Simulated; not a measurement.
## Charge state −1 of H_O in Al2O3 (R-3c)

One charge state (−1) of a hydrogen on a lattice site in Al2O3 (R-3c), run in a cell of 80 host atoms with 1 O taken out and 1 H put in.

Calculated with an electronic-structure code; plane-wave PAW DFT, PBEsol; relaxation and single points of a defect supercell at fixed charge in a uniform background.

### 1. The starting structure

The cell holds 80 atoms: 32 Al, 47 O and 1 H. Cell: a = 10.278 Å, b = 10.278 Å, c = 10.278 Å, α = 55.3°, β = 55.3°, γ = 55.3°. It derives from Al2O3 (space group R-3c). Nearest the centre at fractional (0.625, 0.278, 0.472): H49 at 0.00 Å, Al2 at 1.86 Å, Al41 at 1.86 Å, Al53 at 1.97 Å, Al54 at 1.97 Å, O16 at 2.53 Å, O80 at 2.53 Å, O58 at 2.62 Å. The cell carries charge −1.

Known beforehand: the electronic dielectric constant, (3.29, 3.29, 3.26), and the static one, (9.66, 9.66, 11.75), from a response run on this crystal (DFPT, PBEsol) at that run's own cell.

The cell's shortest repeat is 9.5 Å.

### 2. Relaxation, PBEsol

Each atom starts 0.05 Å or so off its site in a random direction: a symmetric start keeps its symmetry, and would miss off-centre moves and Jahn–Teller distortions. Forces are taken at one point at (¼, ¼, ¼). The cell holds 1 electron more than the neutral one, with a uniform background that keeps it neutral on the whole.

qm1.relax/input.yaml reads:

```yaml
crystal:
  lattice:
    - [4.77330533, 2.75586912, 8.67524507]
    - [-4.77330533, 2.75586912, 8.67524507]
    - [0.0, -5.51173823, 8.67524507]
  atoms:
    - { symbol: Al, position: [0.3239766, 0.3239766, 0.3239766] }
    - { symbol: Al, position: [0.4260234, 0.4260234, 0.4260234] }
    - { symbol: Al, position: [0.0739766, 0.0739766, 0.0739766] }
    - { symbol: Al, position: [0.1760234, 0.1760234, 0.1760234] }
    - { symbol: O, position: [0.22208415, 0.02791585, 0.375] }
    - { symbol: O, position: [0.47208415, 0.125, 0.27791585] }
    - { symbol: O, position: [0.02791585, 0.375, 0.22208415] }
    - { symbol: O, position: [0.375, 0.22208415, 0.02791585] }
    - { symbol: O, position: [0.125, 0.27791585, 0.47208415] }
    - { symbol: O, position: [0.27791585, 0.47208415, 0.125] }
    - { symbol: Al, position: [0.3239766, 0.3239766, 0.8239766] }
    - { symbol: Al, position: [0.4260234, 0.4260234, 0.9260234] }
    - { symbol: Al, position: [0.0739766, 0.0739766, 0.5739766] }
    - { symbol: Al, position: [0.1760234, 0.1760234, 0.6760234] }
    - { symbol: O, position: [0.22208415, 0.02791585, 0.875] }
    - { symbol: O, position: [0.47208415, 0.125, 0.77791585] }
    - { symbol: O, position: [0.02791585, 0.375, 0.72208415] }
    - { symbol: O, position: [0.375, 0.22208415, 0.52791585] }
    - { symbol: O, position: [0.125, 0.27791585, 0.97208415] }
    - { symbol: O, position: [0.27791585, 0.47208415, 0.625] }
    - { symbol: Al, position: [0.3239766, 0.8239766, 0.3239766] }
    - { symbol: Al, position: [0.4260234, 0.9260234, 0.4260234] }
    - { symbol: Al, position: [0.0739766, 0.5739766, 0.0739766] }
    - { symbol: Al, position: [0.1760234, 0.6760234, 0.1760234] }
    - { symbol: O, position: [0.22208415, 0.52791585, 0.375] }
    - { symbol: O, position: [0.47208415, 0.625, 0.27791585] }
    - { symbol: O, position: [0.02791585, 0.875, 0.22208415] }
    - { symbol: O, position: [0.375, 0.72208415, 0.02791585] }
    - { symbol: O, position: [0.125, 0.77791585, 0.47208415] }
    - { symbol: O, position: [0.27791585, 0.97208415, 0.125] }
    - { symbol: Al, position: [0.3239766, 0.8239766, 0.8239766] }
    - { symbol: Al, position: [0.4260234, 0.9260234, 0.9260234] }
    - { symbol: Al, position: [0.0739766, 0.5739766, 0.5739766] }
    - { symbol: Al, position: [0.1760234, 0.6760234, 0.6760234] }
    - { symbol: O, position: [0.22208415, 0.52791585, 0.875] }
    - { symbol: O, position: [0.47208415, 0.625, 0.77791585] }
    - { symbol: O, position: [0.02791585, 0.875, 0.72208415] }
    - { symbol: O, position: [0.375, 0.72208415, 0.52791585] }
    - { symbol: O, position: [0.125, 0.77791585, 0.97208415] }
    - { symbol: O, position: [0.27791585, 0.97208415, 0.625] }
    - { symbol: Al, position: [0.8239766, 0.3239766, 0.3239766] }
    - { symbol: Al, position: [0.9260234, 0.4260234, 0.4260234] }
    - { symbol: Al, position: [0.5739766, 0.0739766, 0.0739766] }
    - { symbol: Al, position: [0.6760234, 0.1760234, 0.1760234] }
    - { symbol: O, position: [0.72208415, 0.02791585, 0.375] }
    - { symbol: O, position: [0.97208415, 0.125, 0.27791585] }
    - { symbol: O, position: [0.52791585, 0.375, 0.22208415] }
    - { symbol: O, position: [0.875, 0.22208415, 0.02791585] }
    - { symbol: H, position: [0.625, 0.27791585, 0.47208415] }
    - { symbol: O, position: [0.77791585, 0.47208415, 0.125] }
    - { symbol: Al, position: [0.8239766, 0.3239766, 0.8239766] }
    - { symbol: Al, position: [0.9260234, 0.4260234, 0.9260234] }
    - { symbol: Al, position: [0.5739766, 0.0739766, 0.5739766] }
    - { symbol: Al, position: [0.6760234, 0.1760234, 0.6760234] }
    - { symbol: O, position: [0.72208415, 0.02791585, 0.875] }
    - { symbol: O, position: [0.97208415, 0.125, 0.77791585] }
    - { symbol: O, position: [0.52791585, 0.375, 0.72208415] }
    - { symbol: O, position: [0.875, 0.22208415, 0.52791585] }
    - { symbol: O, position: [0.625, 0.27791585, 0.97208415] }
    - { symbol: O, position: [0.77791585, 0.47208415, 0.625] }
    - { symbol: Al, position: [0.8239766, 0.8239766, 0.3239766] }
    - { symbol: Al, position: [0.9260234, 0.9260234, 0.4260234] }
    - { symbol: Al, position: [0.5739766, 0.5739766, 0.0739766] }
    - { symbol: Al, position: [0.6760234, 0.6760234, 0.1760234] }
    - { symbol: O, position: [0.72208415, 0.52791585, 0.375] }
    - { symbol: O, position: [0.97208415, 0.625, 0.27791585] }
    - { symbol: O, position: [0.52791585, 0.875, 0.22208415] }
    - { symbol: O, position: [0.875, 0.72208415, 0.02791585] }
    - { symbol: O, position: [0.625, 0.77791585, 0.47208415] }
    - { symbol: O, position: [0.77791585, 0.97208415, 0.125] }
    - { symbol: Al, position: [0.8239766, 0.8239766, 0.8239766] }
    - { symbol: Al, position: [0.9260234, 0.9260234, 0.9260234] }
    - { symbol: Al, position: [0.5739766, 0.5739766, 0.5739766] }
    - { symbol: Al, position: [0.6760234, 0.6760234, 0.6760234] }
    - { symbol: O, position: [0.72208415, 0.52791585, 0.875] }
    - { symbol: O, position: [0.97208415, 0.625, 0.77791585] }
    - { symbol: O, position: [0.52791585, 0.875, 0.72208415] }
    - { symbol: O, position: [0.875, 0.72208415, 0.52791585] }
    - { symbol: O, position: [0.625, 0.77791585, 0.97208415] }
    - { symbol: O, position: [0.77791585, 0.97208415, 0.625] }
  host:
    repeats: [2, 2, 2]
    atoms:
      - { symbol: Al, position: [0.6479532, 0.6479532, 0.6479532] }
      - { symbol: Al, position: [0.8520468, 0.8520468, 0.8520468] }
      # ... 8 more atoms of the perfect host
total_charge: -1
basis:
  ecutwfc: 420
  xc_grid: 2
hamiltonian:
  xc: pbesol
  pseudopotentials: { kind: paw, paw: { folder: soft_1 }, xc_functional: pbe }
kpoints:
  mp_grid: { grid: [1, 1, 1], shift: [0.25, 0.25, 0.25] }
scf:
  occupations: { method: fixed }
  max_iter: 100
output:
  forces: true
  charged_corrections:
    epsilon: [3.29, 3.29, 3.26]
    static_epsilon: [9.66, 9.66, 11.75]
    defect_position: [0.625, 0.277916, 0.472084]
relax:
  f_tol: 0.02
  max_steps: 80
  random_displacement: { amplitude: 0.05, seed: 3377 }
checkpoint:
  write: "../qm1.relax.run"
  compress: false
  write_wavefunctions: true
  write_every: 100000
```

Started as:

```
$ dft run input.yaml --threads 4 --pin off --max-ram 7536MiB --backend cpu --events-out ev --progress --plain --runs-dir out
```

Numbers of over 12 decimals in the logs are rounded to 6 here.

Log:

```text
[... repeated set-up lines and file paths are left out, and long positions are rounded to six places ...]
Engine: dft, aarch64-unknown-linux-gnu
Pseudopotentials: kind: paw
Pseudopotential: Al, paw, valence charge 3, recommended cutoff 420 eV (normal), soft_1/Al.paw
Pseudopotential: O, paw, valence charge 6, recommended cutoff 420 eV (normal), soft_1/O.paw
Pseudopotential: H, paw, valence charge 1, recommended cutoff 420 eV (normal), soft_1/H.paw
Functional definition: PBEsol
  exchange = pbesol_x
  correlation = pbesol_c
Crystal: 80 atoms, lattice volume = 684.717 Å³
Basis set: ecut = 420 eV, 13355 PW (Γ), exchange–correlation on 144×144×144 points (8 copies of the dense FFT grid, shifted against one another)
Bands: 270, of which v1, the nominal top of the filled ones, is band 190 counted from 1 (189 counted from 0)
Symmetry: 1 space group operations
k-points: 1
Non-local potential: Al, projectors of the file, l = 0: 2, l = 1: 2, l = 2: 1
Non-local potential: O, projectors of the file, l = 0: 2, l = 1: 2, l = 2: 1
Non-local potential: H, projectors of the file, l = 0: 2, l = 1: 1
PAW form: soft (Blöchl's): semilocal exchange-correlation on the pseudo side does not see the compensation charge
PAW frozen core: Al, regenerated for the run's functional, and the local potential with it (the file was generated under x = pbe(κ = 0.804, μ = 0.219515), c = pbe(β = 0.066725))
PAW frozen core: O, regenerated for the run's functional, and the local potential with it (the file was generated under x = pbe(κ = 0.804, μ = 0.219515), c = pbe(β = 0.066725))
PAW one-centre angular grid: Al, 110 points (default); XC on 64 Gauss nodes
PAW one-centre angular grid: O, 110 points (default); XC on 64 Gauss nodes
PAW one-centre angular grid: H, 110 points (default); XC on 64 Gauss nodes
Initial density: superposition of atomic densities (chi_scale 0.1, normalization cell, long waves kept (reshape's long-wave potential 0.25 eV rms))
Initial wavefunctions: pseudopotential atomic-orbital guess
Functional: x = pbesol(κ = 0.804, μ = 0.123457), c = pbesol(β = 0.046)
SCF iter   1: F=—  HF=-43287.836355 eV  |F-HF|=—  |Δ(HF+E_count)|=         —  Δρ=1.11e-1  dr2=8.53e1  ethr=3.10e-3  ⟨swp⟩=4.0  Hψ=832  notcnv=0  defer=78
preconditioner: auto → Resta (q_TF=auto, 2.473 Å⁻¹)  ε∞=3.3  [insulator: Δε(μ)=0.345 eV  Ē_g=18.127 eV  n_scr=174 (ndim 8)  ℏωp=27.7 eV  f_vac=0.000  ε∞_Penn≈3.3]
SCF iter   2: F=—  HF=-43265.618467 eV  |F-HF|=—  |Δ(HF+E_count)|=    2.22e1  Δρ=3.99e-2  dr2=5.79e0  ethr=3.10e-3  ⟨swp⟩=3.0  Hψ=473  notcnv=0  defer=78
SCF iter   3: F=—  HF=-43264.319744 eV  |F-HF|=—  |Δ(HF+E_count)|=    1.30e0  Δρ=1.98e-2  dr2=1.72e0  ethr=1.52e-3  ⟨swp⟩=2.0  Hψ=196  notcnv=0  defer=78
SCF iter   4: F=—  HF=-43264.306716 eV  |F-HF|=—  |Δ(HF+E_count)|=   1.30e-2  Δρ=1.04e-2  dr2=2.14e0  ethr=4.53e-4  ⟨swp⟩=3.0  Hψ=345  notcnv=0  defer=78
SCF iter   5: F=—  HF=-43264.026654 eV  |F-HF|=—  |Δ(HF+E_count)|=   2.80e-1  Δρ=1.84e-3  dr2=3.98e-2  ethr=4.53e-4  ⟨swp⟩=2.0  Hψ=280  notcnv=0  defer=78
SCF iter   6: F=—  HF=-43264.034663 eV  |F-HF|=—  |Δ(HF+E_count)|=   8.01e-3  Δρ=1.78e-3  dr2=7.56e-2  ethr=1.05e-5  ⟨swp⟩=3.0  Hψ=341  notcnv=0  defer=78
SCF iter   7: F=—  HF=-43264.029447 eV  |F-HF|=—  |Δ(HF+E_count)|=   5.22e-3  Δρ=4.32e-4  dr2=1.56e-3  ethr=1.05e-5  ⟨swp⟩=2.0  Hψ=197  notcnv=0  defer=78
SCF iter   8: F=—  HF=-43264.030191 eV  |F-HF|=—  |Δ(HF+E_count)|=   7.44e-4  Δρ=1.94e-4  dr2=7.67e-4  ethr=4.11e-7  ⟨swp⟩=2.0  Hψ=359  notcnv=0  defer=78
SCF iter   9: F=—  HF=-43264.030146 eV  |F-HF|=—  |Δ(HF+E_count)|=   4.48e-5  Δρ=9.16e-5  dr2=1.31e-4  ethr=2.02e-7  ⟨swp⟩=2.0  Hψ=195  notcnv=0  defer=78
SCF iter  10: F=—  HF=-43264.030139 eV  |F-HF|=—  |Δ(HF+E_count)|=   7.43e-6  Δρ=2.59e-5  dr2=1.09e-5  ethr=2.63e-9  ⟨swp⟩=3.0  Hψ=770  notcnv=0
SCF iter  11: F=-43264.030138 eV  HF=-43264.030138 eV  |F-HF|=7.20e-7  |Δ(HF+E_count)|=   5.28e-7  Δρ=8.52e-6  dr2=9.93e-7  ethr=2.63e-9  ⟨swp⟩=3.0  Hψ=607  notcnv=0
SCF 1 converged in 11 iterations: F = -43264.030138 eV  dr2 = 9.93e-7
  greatest PAW one-centre occupation: 0.865 electrons in one spin orbital (limit 2), on the O atom at site 17 (counted from 0), in its partial waves of l = 0
relax step   1: F+E_penalty+E_count = -43264.03013769 eV  Δ(F+E_penalty+E_count) = +0.000e0 eV  max|allowed force component| = 1.843e0 eV/Å  Δτ_max = 0.0000 Å  (11 SCF iters, dr2 threshold 1.00e-5 eV, accepted)
[... the SCF cycles and remarks between the steps are left out from here to the last step ...]
relax step   2: F+E_penalty+E_count = -43265.36783968 eV  Δ(F+E_penalty+E_count) = -1.338e0 eV  max|allowed force component| = 1.019e0 eV/Å  Δτ_max = 0.0830 Å  (6 SCF iters, dr2 threshold 1.00e-4 eV, accepted)
relax step   3: F+E_penalty+E_count = -43266.15407294 eV  Δ(F+E_penalty+E_count) = -7.862e-1 eV  max|allowed force component| = 5.794e-1 eV/Å  Δτ_max = 0.0904 Å  (7 SCF iters, dr2 threshold 6.49e-5 eV, accepted)
relax step   4: F+E_penalty+E_count = -43266.50009854 eV  Δ(F+E_penalty+E_count) = -3.460e-1 eV  max|allowed force component| = 7.815e-1 eV/Å  Δτ_max = 0.1731 Å  (6 SCF iters, dr2 threshold 1.00e-4 eV, accepted)
relax step   5: F+E_penalty+E_count = -43266.80489186 eV  Δ(F+E_penalty+E_count) = -3.048e-1 eV  max|allowed force component| = 5.990e-1 eV/Å  Δτ_max = 0.1951 Å  (5 SCF iters, dr2 threshold 1.00e-4 eV, accepted)
relax step   6: F+E_penalty+E_count = -43266.88560159 eV  Δ(F+E_penalty+E_count) = -8.071e-2 eV  max|allowed force component| = 5.634e-1 eV/Å  Δτ_max = 0.1655 Å  (5 SCF iters, dr2 threshold 1.00e-4 eV, accepted)
relax step   7: F+E_penalty+E_count = -43266.94675600 eV  Δ(F+E_penalty+E_count) = -6.115e-2 eV  max|allowed force component| = 1.816e-1 eV/Å  Δτ_max = 0.0571 Å  (5 SCF iters, dr2 threshold 1.00e-4 eV, accepted)
relax step   8: F+E_penalty+E_count = -43266.89675745 eV  Δ(F+E_penalty+E_count) = +5.000e-2 eV  max|allowed force component| = 6.036e-1 eV/Å  Δτ_max = 0.1004 Å  (6 SCF iters, dr2 threshold 3.43e-6 eV, rejected (line search))
relax step   9: F+E_penalty+E_count = -43266.96012188 eV  Δ(F+E_penalty+E_count) = -1.337e-2 eV  max|allowed force component| = 1.051e-1 eV/Å  Δτ_max = 0.0322 Å  (7 SCF iters, accepted)
relax step  10: F+E_penalty+E_count = -43266.96223497 eV  Δ(F+E_penalty+E_count) = -2.113e-3 eV  max|allowed force component| = 8.123e-2 eV/Å  Δτ_max = 0.0186 Å  (5 SCF iters, dr2 threshold 1.15e-6 eV, accepted)
relax step  11: F+E_penalty+E_count = -43266.96449354 eV  Δ(F+E_penalty+E_count) = -2.259e-3 eV  max|allowed force component| = 3.264e-2 eV/Å  Δτ_max = 0.0074 Å  (4 SCF iters, dr2 threshold 2.21e-6 eV, accepted)
relax step  12: F+E_penalty+E_count = -43266.96488786 eV  Δ(F+E_penalty+E_count) = -3.943e-4 eV  max|allowed force component| = 3.470e-2 eV/Å  Δτ_max = 0.0227 Å  (6 SCF iters, accepted)
SCF iter   1: F=—  HF=-43266.964682 eV  |F-HF|=—  |Δ(HF+E_count)|=         —  Δρ=1.66e-4  dr2=1.61e-4  ethr=7.14e-7  ⟨swp⟩=4.0  Hψ=482  notcnv=0  defer=78
SCF iter   2: F=—  HF=-43266.964652 eV  |F-HF|=—  |Δ(HF+E_count)|=   3.08e-5  Δρ=8.53e-5  dr2=4.17e-5  ethr=4.24e-8  ⟨swp⟩=2.0  Hψ=280  notcnv=0  defer=76
SCF iter   3: F=—  HF=-43266.965103 eV  |F-HF|=—  |Δ(HF+E_count)|=   4.52e-4  Δρ=3.24e-5  dr2=5.20e-6  ethr=1.10e-8  ⟨swp⟩=2.0  Hψ=339  notcnv=0  defer=76
SCF iter   4: F=—  HF=-43266.965102 eV  |F-HF|=—  |Δ(HF+E_count)|=   1.25e-6  Δρ=5.67e-6  dr2=1.58e-7  ethr=1.37e-9  ⟨swp⟩=2.0  Hψ=358  notcnv=0  defer=76
SCF iter   5: F=-43266.965102 eV  HF=-43266.965102 eV  |F-HF|=1.05e-8  |Δ(HF+E_count)|=   8.44e-9  Δρ=1.82e-6  dr2=1.61e-8  ethr=2.63e-11  ⟨swp⟩=4.0  Hψ=674  notcnv=0
SCF 13 converged in 5 iterations: F = -43266.965102 eV  dr2 = 1.61e-8
relax step  13: F+E_penalty+E_count = -43266.96510205 eV  Δ(F+E_penalty+E_count) = -2.142e-4 eV  max|allowed force component| = 1.591e-2 eV/Å  Δτ_max = 0.0038 Å  (5 SCF iters, accepted)
NSCF: frozen V_eff on 1 k-points
the band table was solved once a step of the walk had ended and its energy, with any forces and stress, was formed, with the checks that follow a solve (1394 applications of the Hamiltonian). They found nothing against the state; [...]
SCF converged after 5 iterations
Free energy (F): -43266.965102 eV
Harris-Foulkes:  -43266.965102 eV  (|F-HF|=1.05e-8)
Internal energy: -43266.965102 eV  (E = F + TS)
E sigma→0 (E₀):  -43266.965102 eV
Fermi energy:    12.553063 eV
--- Per-component energies (eV) ---
  E_band       = 432.627559
  E_kinetic    = 8958.139918
  E_local      = -15757.707585  (includes V_loc(G=0)·N_el)
  E_nonlocal   = 2782.661094
  E_hartree    = 5992.530725
  E_xc         = -4629.132450
  E_vxc        = -5349.200777  (∫ρ·V_xc dr)
  E_paw        = -22025.410026  (= ΣΔE_a)
  E_vpaw       = -2186.363354  (= ΣTr[D̂ρ^β])
  E_aug_tail   = 0.036177  (compensation charges beyond the density's cutoff)
  E_ewald      = -18590.353937
  E_core_change = 2.270982  (= ΣΔE_core)
  E_smearing   = -0.000000  (= −TS)
  E_closure    = -0.000000  (closes the sum)
  E_deformation_potential = -18.459550  (in the stress; not in F)
  Σ components = -43266.965102   (vs F -43266.965102, Δ=0.00e0)
--- Forces (eV/Å), atoms counted from 1 ---
  atom   1  Al     0.00460164     0.00303493    -0.00071933
  atom   2  Al    -0.00335220     0.00204052     0.00640566
  [... 13 atoms left out ...]
  atom  16  O     -0.00107866    -0.00492964     0.00010875
  [... 1 atom left out ...]
  atom  18  O      0.00520278     0.00609643    -0.00064937
  [... 22 atoms left out ...]
  atom  41  Al    -0.00559419     0.00722826     0.00134066
  [... 3 atoms left out ...]
  atom  45  O      0.00059799     0.00047490    -0.00047628
  [... 3 atoms left out ...]
  atom  49  H      0.00557061    -0.00441479     0.00306766
  [... 3 atoms left out ...]
  atom  53  Al     0.00195036     0.00203088     0.00845309
  atom  54  Al    -0.00620080     0.01590793    -0.01006947
  [... 3 atoms left out ...]
  atom  58  O     -0.00594429    -0.00620606    -0.00320290
  [... 21 atoms left out ...]
  atom  80  O      0.00419497     0.00083236    -0.00154808
  max |Σ_I F_I| component: 1.61e-5 eV/Å
--- Charged-cell corrections in eV (Makov–Payne, q = -1.000 e, ε = [9.660, 9.660, 11.750]) ---
  F (periodic)     = -43266.965102  (uncorrected; the corrections below are reported, never added to it)
  E_corr1          = +0.228800  (monopole, q²α_M/2ε̄L, of the cell on which ε is isotropic)
  F Makov-Payne    = -43266.736302  (F + E_corr1; no measured alignment; for a localised charge, not one spread in a band: unchecked)
  no potential alignment in this run, which stands beside a crystal: run the host's input off dft write-host-input, and read the two finished runs by dft place-levels (neither reads a slab, a wire or a sheet, whose cell leaves a vacuum)
--- Band table (eV) ---
  k-point 0: bands = ["-11.6728", "-11.1496", "-10.7323", "-10.7251", [... 262 left out ...] "20.3652", "20.4357", "20.4854", "20.5234"]
--- Relaxed structure (13 steps of the walk, 12 accepted, 0 SCFs on fresh bases) ---
  F+E_penalty+E_count = -43266.96510205 eV   max|allowed force component| = 1.591e-2 eV/Å
  atoms:
    - { symbol: Al, position: [0.320846, 0.321762, 0.326632] }
    - { symbol: Al, position: [0.428153, 0.414847, 0.434847] }
    [... 13 atoms left out ...]
    - { symbol: O, position: [0.471544, 0.124089, 0.782022] }
    [... 1 atom left out ...]
    - { symbol: O, position: [0.355051, 0.206745, 0.531238] }
    [... 22 atoms left out ...]
    - { symbol: Al, position: [0.840775, 0.324881, 0.319285] }
    [... 3 atoms left out ...]
    - { symbol: O, position: [0.721377, 0.029243, 0.373322] }
    [... 3 atoms left out ...]
    - { symbol: H, position: [0.683944, 0.279648, 0.470488] }
    [... 3 atoms left out ...]
    - { symbol: Al, position: [0.553191, 0.095543, 0.567498] }
    - { symbol: Al, position: [0.687258, 0.177400, 0.667329] }
    [... 3 atoms left out ...]
    - { symbol: O, position: [0.887380, 0.221248, 0.534103] }
    [... 21 atoms left out ...]
    - { symbol: O, position: [0.776134, 0.979468, 0.621933] }
```

It took 1.7 min on 4 threads of Arm Neoverse V1, shared host; peak memory 1.4 GiB.

Relaxation path:

| step | energy less that of the first step (eV) | largest force component (eV/Å) |
| --- | --- | --- |
| 1 | 0.0000 | 1.8426 |
| 2 | -1.3377 | 1.0189 |
| 3 | -2.1239 | 0.5794 |
| 4 | -2.4700 | 0.7815 |
| 5 | -2.7748 | 0.5990 |
| 6 | -2.8555 | 0.5634 |
| 7 | -2.9166 | 0.1816 |
| 8 | -2.8666 | 0.6036 |
| 9 | -2.9300 | 0.1051 |
| 10 | -2.9321 | 0.0812 |
| 11 | -2.9344 | 0.0326 |
| 12 | -2.9348 | 0.0347 |
| 13 | -2.9350 | 0.0159 |

Relaxation step 8 was tried and not accepted.

The atoms that moved most (Å, from the sites as typed, ahead of the random displacement, the mean shift of all atoms taken out):

| atom | dx | dy | dz | length |
| --- | --- | --- | --- | --- |
| H49 | 0.277 | 0.177 | 0.512 | 0.609 |
| O18 | -0.018 | -0.114 | -0.278 | 0.301 |
| Al53 | -0.198 | 0.039 | -0.050 | 0.208 |
| O58 | 0.067 | -0.001 | 0.153 | 0.167 |
| Al41 | 0.080 | 0.076 | 0.112 | 0.157 |
| O47 | -0.029 | 0.042 | -0.106 | 0.118 |
| Al14 | -0.053 | -0.074 | -0.054 | 0.106 |
| Al54 | 0.051 | 0.084 | 0.033 | 0.104 |

The largest force component ends at 0.0159 eV/Å, within the tolerance of 0.02 eV/Å. The energy fell by 2.93 eV, counted from the randomly displaced start.

Neighbours of H49 at the end:

| atom | distance (Å) |
| --- | --- |
| Al41 | 1.553 |
| Al54 | 1.679 |
| O58 | 2.200 |
| Al2 | 2.311 |
| Al53 | 2.367 |
| O80 | 2.394 |
| O65 | 2.400 |
| O57 | 2.526 |

(Part 1 of 2 ends here.)

[Logs are printed without paths, hosts, clocks, repeated set-up lines and the standing remarks that a program may print on its own settings, such as how far it seeks lower states.]

[Hosts, paths, dates, database ids (printed as entryN), source tags and the programs' standing remarks are cut or masked in the printed files.]

[A defect's name tells the site on which it was built; relaxed atoms can leave that site.]

[For some hosts the program warned that the k-mesh of the response run may be too coarse for force constants and the static dielectric constant; such warnings are not shown here.]
